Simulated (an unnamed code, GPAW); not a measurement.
# Polarisability and absorbance of two-dimensional CdF2 (model structure), part 2 of 2

Wanted: the polarisability per area and the absorbance of a CdF2 (model structure) sheet. The cell was made here by substitution or stacking, whether or not such a phase is known. The cell is first relaxed with the unnamed code.

GPAW 26.7.0; DFT, PBE, plane-wave PAW (GPAW data sets), scalar-relativistic, RPA, optical limit.

So far: The structure; Relaxation.

### Step 3. Ground state

First the ground state: is it a metal or has it a gap?

This step: DFT, PBE, plane-wave PAW (GPAW data sets), scalar-relativistic, ground state (GPAW 26.7.0).

The cell differs from the one that the last finished run ended in (c 28.211 → 18.875 Å).

The input, gs.py:

```python
from ase import Atoms
from ase.dft.bandgap import bandgap
from gpaw import GPAW, PW, FermiDirac

atoms = Atoms(['Cd', 'F', 'F'],
              cell=[[3.861886697500, 0.000000000000, 0.000000000000],
                    [0.000000000000, 3.861886697500, 0.000000000000],
                    [0.000000000000, 0.000000000000, 18.874857450000]],
              scaled_positions=[[1.000000000000, 1.000000000000, 0.500000000000],
                                [0.500000000000, 0.000000000000, 0.450388016400],
                                [0.000000000000, 0.500000000000, 0.549611983600]],
              pbc=[True, True, False])
atoms.calc = GPAW(mode=PW(400), xc='PBE', kpts={'size': (6, 6, 1), 'gamma': True},
                  occupations=FermiDirac(0.05), maxiter=150, txt='gs.txt')
print('energy (eV)', atoms.get_potential_energy())
print('Fermi level (eV)', atoms.calc.get_fermi_level())
print('valence electrons', atoms.calc.get_number_of_electrons())
print('gap (eV)', bandgap(atoms.calc, output=None)[0])
print('direct gap (eV)', bandgap(atoms.calc, direct=True, output=None)[0])
atoms.calc.write('gs.gpw')
```

Started as:

```bash
$ OMP_NUM_THREADS=1 python gs.py
```

Numbers of over 12 decimals in the logs are rounded to 6 here.

Log:

```text
__  _  _
 | _ |_)|_||  |
 |__||  | ||/\| - 26.7.0

Versions:
  Python: 3.12.14
  ASE:    3.29.0
  Numpy:  2.5.5
  Scipy:  1.18.1
  Libxc:  7.0.0

Input parameters:
  mode=PW(ecut=400.0),
  kpts=MonkhorstPack(size=(6, 6, 1), gamma=True),
  maxiter=150,
  occupations=Occupations(name='fermi-dirac', width=0.05, fixmagmom=False),
  xc=XC(name='PBE')

Diagonalizing LCAO Hamiltonian
Converting LCAO to pw mode
   .--------.
  /|        |
 * |        |
 | |        |
 | |        |
 | |        |
 | |        |
 | |        |
 | |        |
 | |        |
 | |        |
 |F|        |
 | |        |
 Cd|        |
 | |        |
 | | F      |
 | |        |
 | |        |
 | |        |
 | |        |
 | |        |
 | |        |
 | |        |
 | .--------.
 |/        /
 *--------*

Atoms  # Å, Bohr magnetons
|   | symbol |        x |        y |         z |    initial magnetic moments |
| 0 |     Cd | 3.861887 | 3.861887 |  9.437429 | ( 0.0000,  0.0000,  0.0000) |
| 1 |      F | 1.930943 | 0.000000 |  8.501010 | ( 0.0000,  0.0000,  0.0000) |
| 2 |      F | 0.000000 | 1.930943 | 10.373848 | ( 0.0000,  0.0000,  0.0000) |

Unit cell  # Å
| periodic |        x |        y |         z |   lengths |    angles |
|      yes | 3.861887 | 0.000000 |  0.000000 |  3.861887 | 90.000000 |
|      yes | 0.000000 | 3.861887 |  0.000000 |  3.861887 | 90.000000 |
|       no | 0.000000 | 0.000000 | 18.874857 | 18.874857 | 90.000000 |

Number of symmetries: 8
Symmetry operations  # r_c * U_cc + t_c -> r_c
|   | kind |            matrix            |
| 0 |  E   |  1, 0, 0,  0, 1, 0,  0, 0, 1 |
| 1 |  σ   |  1, 0, 0,  0,-1, 0,  0, 0, 1 |
| 2 |  C2  |  0, 1, 0,  1, 0, 0,  0, 0,-1 |
| 3 |  S4  |  0, 1, 0, -1, 0, 0,  0, 0,-1 |
| 4 |  S4  |  0,-1, 0,  1, 0, 0,  0, 0,-1 |
| 5 |  C2  |  0,-1, 0, -1, 0, 0,  0, 0,-1 |
| 6 |  σ   | -1, 0, 0,  0, 1, 0,  0, 0, 1 |
| 7 |  C2  | -1, 0, 0,  0,-1, 0,  0, 0, 1 |

BZ-sampling:
  Number of BZ points: 36
  Number of IBZ points: 10

  Monkhorst-Pack size: [6, 6, 1]
  Monkhorst-Pack shift: [0.083333, 0.083333, 0.0]

K-points  # in reciprocal-cell coordinates
|   |                                coordinates |     weight |
| 0 | (  0.00000000,   0.00000000,   0.00000000) | 0.02777778 |
| 1 | (  0.16666667,   0.00000000,   0.00000000) | 0.11111111 |
| 2 | (  0.16666667,   0.16666667,   0.00000000) | 0.11111111 |
| 3 | (  0.33333333,   0.00000000,   0.00000000) | 0.11111111 |
| 4 | (  0.33333333,   0.16666667,   0.00000000) | 0.22222222 |
| 5 | (  0.33333333,   0.33333333,   0.00000000) | 0.11111111 |
| 6 | (  0.50000000,   0.00000000,   0.00000000) | 0.05555556 |
| 7 | (  0.50000000,   0.16666667,   0.00000000) | 0.11111111 |
| 8 | (  0.50000000,   0.33333333,   0.00000000) | 0.11111111 |
| 9 | (  0.50000000,   0.50000000,   0.00000000) | 0.02777778 |

Plane wave coefficients: 5156
Cutoff: 400.0 eV

Spin-components: 1 (collinear spins)
Bands:           17
Projectors:      16
Spin-degeneracy: 2
Datatype:        complex128

Parallelization:
  kpt:    1
  domain: 1
  band:   1

Density:
  Valence electrons: 26.0
  Components: 1
  Grid points: [18 18 90]
  Charge: 0.0  # |e|

Potential:
  Grid points: [18 18 90]

species:
  Cd:
    name:    Cadmium
    id:
    Z:       48.0
    valence: 12
    core:    36
    charge:  0.0  # [|e|]
    compensation charges:
      type: gauss
      rc: 0.38  # [Å]
      lmax: 2
    cutoffs:
      filter: 2.12  # [Å]
      core: 2.62  # [Å]
    projectors
    | kind |    occ | energy [eV] | rcut [Å] |
    |   5s |  2.000 |      -5.655 |    1.191 |
    |   5p |  0.000 |      -1.186 |    1.228 |
    |   4d | 10.000 |     -11.739 |    1.164 |
    |    s |        |      21.556 |    1.191 |
    |    p |        |      26.026 |    1.228 |
    |    d |        |      15.473 |    1.164 |

    Using partial waves for Cd as LCAO basis

  F:
    name:    Fluorine
    id:
    Z:       9.0
    valence: 7
    core:    2
    charge:  0.0  # [|e|]
    compensation charges:
      type: gauss
      rc: 0.20  # [Å]
      lmax: 2
    cutoffs:
      filter: 1.14  # [Å]
      core: 0.74  # [Å]
    projectors
    | kind |    occ | energy [eV] | rcut [Å] |
    |   2s |  2.000 |     -29.898 |    0.635 |
    |   2p |  5.000 |     -11.110 |    0.635 |
    |    s |        |      -2.687 |    0.635 |
    |    p |        |      16.102 |    0.635 |
    |    d |        |       0.000 |    0.635 |

    Using partial waves for F as LCAO basis

Reference energy: -157601.279907  # eV

eigensolver:
  PPCG
  Converge bands: occupied
  niter=2

density mixing:
  MSR1-Mixer
  Pratt-step length: 0.05
  Maximum mixing coefficient: 0.75
  Old densities: 10
  SVD Regularization: 0.005
  Good broyden scale: 1.0
  Trust region scale: 1.0
  Backstep threshold: 4.0
  History deletion threshold: 6.0
  Fourier metric: weight=20.0, sigma=0.015

occupation numbers:
  Fermi-Dirac:
    width: 0.0500  # eV

poisson solver:
  ecut: 3200.0  # eV

xc functional:
  name: PBE with 2 nearest neighbor stencil

convergence criteria:
- Maximum [total energy] change in last 3 cyles: 0.0005 eV / valence electron
- Maximum integral of absolute [dens]ity change: 0.0001 electrons / valence electron
- Maximum integral of absolute [eigenst]ate change: 4e-08 eV^2 / valence electron
maximum number of iterations: 150

SCF iterations
|iter     |      energy | eigst |  dens |
|iter:   1||   -9.936737 | -0.76 |       |
|iter:   2||   -9.488801 | -2.01 | -1.02 |
|iter:   3||   -8.133311 | -0.57 | -1.06 |
|iter:   4||   -8.084542 | -2.60 | -1.45 |
|iter:   5||   -8.072651 | -2.99 | -1.78 |
|iter:   6||   -8.072844c| -4.61 | -2.77 |
|iter:   7||   -8.072909c| -5.64 | -3.11 |
|iter:   8||   -8.072911c| -6.75 | -3.80 |
|iter:   9||   -8.072911c| -7.83c| -4.58c|

Converged in 9 steps
Energy contributions relative to reference atoms: (reference = -157601.279907)

Energy contributions:
  Kinetic:          17.954364
  Coulomb:         -13.876110
  Zero:              0.465275
  External:          0.000000
  Xc:              -12.616440
  Entropy:          -0.000000
  Spinorbit:         0.000000
  ----------------------------
  Free energy:      -8.072911
  Extrapolated:     -8.072911

dipole moment: (0.858693, 0.858693, -0.000041)  # |e|*Ang

Fermi level: -5.725
Eigenvalues  # (at kpt = [0.000, 0.000, 0.000])
| band index |      eig [eV] | occ [0-2] |
|          0 |       -27.016 |     2.000 |
|        ... |               |           |
|          5 |       -11.798 |     2.000 |
|          6 |       -11.465 |     2.000 |
|          7 |        -8.224 |     2.000 |
|          8 |        -8.224 |     2.000 |
|          9 |        -8.114 |     2.000 |
|         10 |        -7.264 |     2.000 |
|         11 |        -7.264 |     2.000 |
|         12 |        -7.142 |     2.000 |
|         13 |        -3.240 |     0.000 |
|         14 |        -0.038 |     0.000 |
|         15 |         1.190 |     0.000 |
|         16 |         1.817 |     0.000 |

Gap: 3.766 eV
Transition (v -> c):
  (s=0, k=2, n=12, [0.17, 0.17, 0.00]) -> (s=0, k=0, n=13, [0.00, 0.00, 0.00])
Direct/indirect transitions are different
Direct gap: 3.903 eV
Transition at: (s=0, k=0, n=12, [0.00, 0.00, 0.00])
vacuum-level: 1.447  # V

--- standard output ---
energy (eV) -8.072911
Fermi level (eV) -5.724885
valence electrons 26.0
gap (eV) 3.766208
direct gap (eV) 3.902758
```

This step gave:

```
energy                 : -8.073 eV
Fermi energy           : -5.725 eV
gap on the k-mesh      : 3.766 eV
direct gap on the mesh : 3.903 eV
electrons              : 26
```

There is a gap, 3.77 eV on this mesh (points off the mesh can give less), so no carriers' term is needed.

### Step 4. Bands for the response

The response needs many more empty bands than the density does.

This step: DFT, PBE, plane-wave PAW (GPAW data sets), scalar-relativistic, bands at fixed density (GPAW 26.7.0).

The input, nscf.py:

```python
from ase.dft.bandgap import bandgap
from gpaw import GPAW, FermiDirac

calc = GPAW('gs.gpw').fixed_density(kpts={'size': (16, 16, 1), 'gamma': True}, nbands=62, convergence={'bands': 56},
                                    occupations=FermiDirac(0.001), txt='nscf.txt')
print('gap (eV)', bandgap(calc, output=None)[0])
print('direct gap (eV)', bandgap(calc, direct=True, output=None)[0])
print('top band over the Fermi level (eV)', min(calc.get_eigenvalues(kpt=k)[55] for k in range(len(calc.get_ibz_k_points()))) - calc.get_fermi_level())
calc.write('full.gpw', mode='all')
```

Started as:

```bash
$ OMP_NUM_THREADS=1 python nscf.py
```

Log:

```text
Diagonalizing LCAO Hamiltonian
Converting LCAO to pw mode
convergence criteria:
- Maximum integral of absolute [eigenst]ate change: 4e-08 eV^2 / valence electron
maximum number of iterations: 150

SCF iterations
|iter     |      energy | eigst |  dens |
|iter:   1||             | +3.51 |       |
|iter:   2||             | +2.11 |       |
|iter:   3||             | +1.04 |       |
|iter:   4||             | -0.30 |       |
|iter:   5||             | -1.43 |       |
|iter:   6||             | -2.41 |       |
|iter:   7||             | -3.21 |       |
|iter:   8||             | -4.04 |       |
|iter:   9||             | -4.73 |       |
|iter:  10||             | -5.52 |       |
|iter:  11||             | -6.15 |       |
|iter:  12||             | -6.83 |       |
|iter:  13||             | -7.31 |       |
|iter:  14||             | -7.73c|       |
SCF steps: 14
  __  _  _
 | _ |_)|_||  |
 |__||  | ||/\| - 26.7.0

Versions:
  Python: 3.12.14
  ASE:    3.29.0
  Numpy:  2.5.5
  Scipy:  1.18.1
  Libxc:  7.0.0

Input parameters:
  mode=PW(ecut=400.0),
  convergence={'bands': 56},
  gpts=array([18, 18, 90]),
  kpts=MonkhorstPack(size=(16, 16, 1), gamma=True),
  maxiter=150,
  nbands=62,
  occupations=Occupations(name='fermi-dirac', width=0.001, fixmagmom=False),
  parallel={},
  xc=XC(name='PBE')

--- standard output ---
gap (eV) 3.767275
direct gap (eV) 3.902758
top band over the Fermi level (eV) 21.199890
```

This step gave:

- gap on the k-mesh: 3.767 eV

### Step 5. Dielectric function, RPA

Local fields let the induced charge screen the field inside the cell, which as a rule lowers ε, most along directions where the density is uneven.

This step: DFT, PBE, plane-wave PAW (GPAW data sets), scalar-relativistic, RPA, optical limit (GPAW 26.7.0).

The input, df.py:

```python
from gpaw.response.df import DielectricFunction

df = DielectricFunction('full.gpw', frequencies={'type': 'nonlinear', 'domega0': 0.03, 'omega2': 8},
                        ecut=50,
                        eta=0.2,
                        nbands=56,
                        truncation='2D',
                        txt='df.txt')
for direction in ['x', 'z']:
    df.get_polarizability(xc='RPA', direction=direction, filename=f'df_{direction}.csv')
```

Started as:

```bash
$ OMP_NUM_THREADS=1 python df.py
```

Log:

```text
Using integrator: PointIntegrator
NonLinearFrequencyDescriptor(from 0.000 to 44.519 eV, 450 points)
Nonperiodic BCs:  [False False  True]
Using integrator: PointIntegrator
NonLinearFrequencyDescriptor(from 0.000 to 44.519 eV, 450 points)
Nonperiodic BCs:  [False False  True]

Calculating chi0 body with:
    Ground state adapter containing:
    Number of spins: 1
    Number of kpoints: 256
    Number of irreducible kpoints: 45
    Number of completely occupied states: 13
    Number of partially occupied states: 13

    Linear response parametrization:
    q_c: [0.0, 0.0, 0.0]
    Number of frequency points: 450
    Planewave cutoff: 50.0
    Number of bands: 56
    Number of planewaves: 201
    Broadening (eta): 0.2

Integrating chi0 body.

Symmetries of q_c:
    Direct symmetries (Uq -> q): 8
    Indirect symmetries (TUq -> q): 8
In total 16 allowed symmetries.

45 groups of equivalent kpoints. 82.421875% reduction.

Integral kind: spectral function

Calculating chi0 optical extensions with:
    Ground state adapter containing:
    Number of spins: 1
    Number of kpoints: 256
    Number of irreducible kpoints: 45
    Number of completely occupied states: 13
    Number of partially occupied states: 13

    Linear response parametrization:
    Number of frequency points: 450
    Planewave cutoff: 50.0
    Number of bands: 56
    Number of planewaves: 201
    Broadening (eta): 0.2
Integrating chi0 head and wings.

Symmetries of q_c:
    Direct symmetries (Uq -> q): 8
    Indirect symmetries (TUq -> q): 8
In total 16 allowed symmetries.

45 groups of equivalent kpoints. 82.421875% reduction.

Integral kind: spectral function wings
```

Read-outs, printed or worked out from the files:

```
static polarisability along x : 0.3734 Å
strongest absorbance peak     : 13.83 eV
peak absorbance               : 3.164 %
```

Values under the direct gap are tails of Lorentzian lines. Table of absorbance of the free sheet, E ∥ x by photon energy; read off at these points:

photon energy (eV), absorbance of the free sheet, E ∥ x (%) and a bar:
```
     0.00       0.00 
     0.50       0.00 
     1.00       0.00 
     1.50       0.01 
     2.00       0.01 
     2.50       0.02 
     3.00       0.04 
     3.50       0.12 #
     4.00       0.64 ######
     4.50       1.12 ###########
     5.00       1.17 ###########
     5.50       1.28 ############
     6.00       1.35 #############
     6.50       1.51 ##############
     6.71       1.68 ################
     7.00       1.56 ###############
     7.50       1.39 #############
     8.00       1.20 ###########
     8.50       1.45 ##############
     9.00       1.60 ###############
     9.50       2.07 ####################
    10.00       2.48 ########################
    10.50       2.49 ########################
    10.88       2.54 ########################
    11.00       2.50 ########################
    11.50       2.24 #####################
    12.00       2.38 #######################
    12.50       2.44 #######################
    13.00       2.44 #######################
    13.50       3.02 #############################
    13.86       3.16 ##############################
    14.00       3.06 #############################
    14.50       2.47 #######################
    15.00       2.31 ######################
    15.50       2.44 #######################
    16.00       2.28 ######################
    16.50       2.31 ######################
    17.00       2.19 #####################
    17.50       2.22 #####################
    18.00       2.34 ######################
    18.50       2.36 ######################
    19.00       2.15 ####################
    19.50       2.06 ####################
```

The Im polarisability per area has structure finer than the step of the table below, so its rows give means over 0.5 eV, whole bins alone (the curve runs from 0 to 19.9 eV). Peaks (eV: height): E ∥ x 4.38: 0.402, 9.96: 0.401, 13.77: 0.372; E ∥ z 6.39: 0.0663, 18.39: 0.243.

Values under the direct gap are tails of Lorentzian lines. The Im polarisability per area by photon energy; means over each step:

| photon energy (eV) | E ∥ x (Å) | E ∥ z (Å) |
| --- | --- | --- |
| 0.5 | 0.00157 | 2.2e-4 |
| 1.0 | 0.00332 | 4.7e-4 |
| 1.5 | 0.00551 | 7.5e-4 |
| 2.0 | 0.00859 | 0.00113 |
| 2.5 | 0.0136 | 0.00168 |
| 3.0 | 0.0240 | 0.00273 |
| 3.5 | 0.0581 | 0.00598 |
| 4.0 | 0.252 | 0.0213 |
| 4.5 | 0.392 | 0.0340 |
| 5.0 | 0.373 | 0.0393 |
| 5.5 | 0.366 | 0.0446 |
| 6.0 | 0.357 | 0.0577 |
| 6.5 | 0.378 | 0.0613 |
| 7.0 | 0.359 | 0.0479 |
| 7.5 | 0.295 | 0.0325 |
| 8.0 | 0.245 | 0.0249 |
| 8.5 | 0.272 | 0.0256 |
| 9.0 | 0.289 | 0.0281 |
| 9.5 | 0.348 | 0.0327 |
| 10.0 | 0.393 | 0.0433 |
| 10.5 | 0.383 | 0.0614 |
| 11.0 | 0.362 | 0.0769 |
| 11.5 | 0.317 | 0.0969 |
| 12.0 | 0.320 | 0.112 |
| 12.5 | 0.312 | 0.112 |
| 13.0 | 0.308 | 0.106 |
| 13.5 | 0.361 | 0.107 |
| 14.0 | 0.348 | 0.121 |
| 14.5 | 0.274 | 0.141 |
| 15.0 | 0.248 | 0.154 |
| 15.5 | 0.251 | 0.182 |
| 16.0 | 0.230 | 0.211 |
| 16.5 | 0.223 | 0.227 |
| 17.0 | 0.207 | 0.226 |
| 17.5 | 0.206 | 0.225 |
| 18.0 | 0.209 | 0.234 |
| 18.5 | 0.203 | 0.237 |
| 19.0 | 0.183 | 0.234 |
| 19.5 | 0.170 | 0.229 |

Table of Re polarisability per area by photon energy:

```
photon energy (eV)  E ∥ x (Å)  E ∥ z (Å)
                 0      0.373      0.143
                 1      0.381      0.144
                 2      0.409      0.147
                 3      0.479      0.156
                 4      0.680      0.175
                 5      0.376      0.162
                 6      0.282      0.159
                 7      0.163      0.122
                 8      0.179      0.140
                 9      0.223      0.164
                10      0.151      0.187
                11     0.0483      0.198
                12     0.0493      0.179
                13     0.0526      0.164
                14    -0.0720      0.185
                15    -0.0594      0.188
                16    -0.0773      0.169
                17    -0.0737      0.114
                18    -0.0811     0.0864
                19    -0.0997     0.0539
```

### Step 6. Results

```json
{
 "static polarisability along x": "0.373 Å",
 "strongest absorbance peak": "13.8 eV",
 "peak absorbance": "3.16 %"
}
```

In words: At this level (PBE, RPA) the CdF2 sheet has a static in-plane polarisability of 0.37 Å and absorbs 0.0 % of green light at normal incidence. In the base run the highest peak of the absorbance is 3.2 % of normally incident light, at 13.83 eV (E ∥ x, up to 20 eV). On the mesh the gap is 3.77 eV and the least direct gap 3.90 eV, so on this mesh the band edges lie at different points. Excitons and phonon-assisted transitions are missing; PBE gaps are as a rule too small, which pulls the onset down and the polarisability up. The sum runs over mesh points, so small or evenly spaced maxima can still be ripples of the mesh. GPAW gives the polarisability directly, with the Coulomb interaction cut off across the sheet. In this version of GPAW the matrix elements of the optical limit are incomplete, which can lower ε − 1 by up to a tenth where first-row anions or d states rule, and shift it by more in d metals.

[Machine, clock and banner lines and Python warnings are left out of the logs.]

[Logs are printed without paths, hosts, clocks, repeated set-up lines and the standing remarks that a program may print on its own settings, such as how far it seeks lower states.]

[Hosts, paths, dates, database ids (printed as entryN), source tags and the programs' standing remarks are cut or masked in the printed files.]
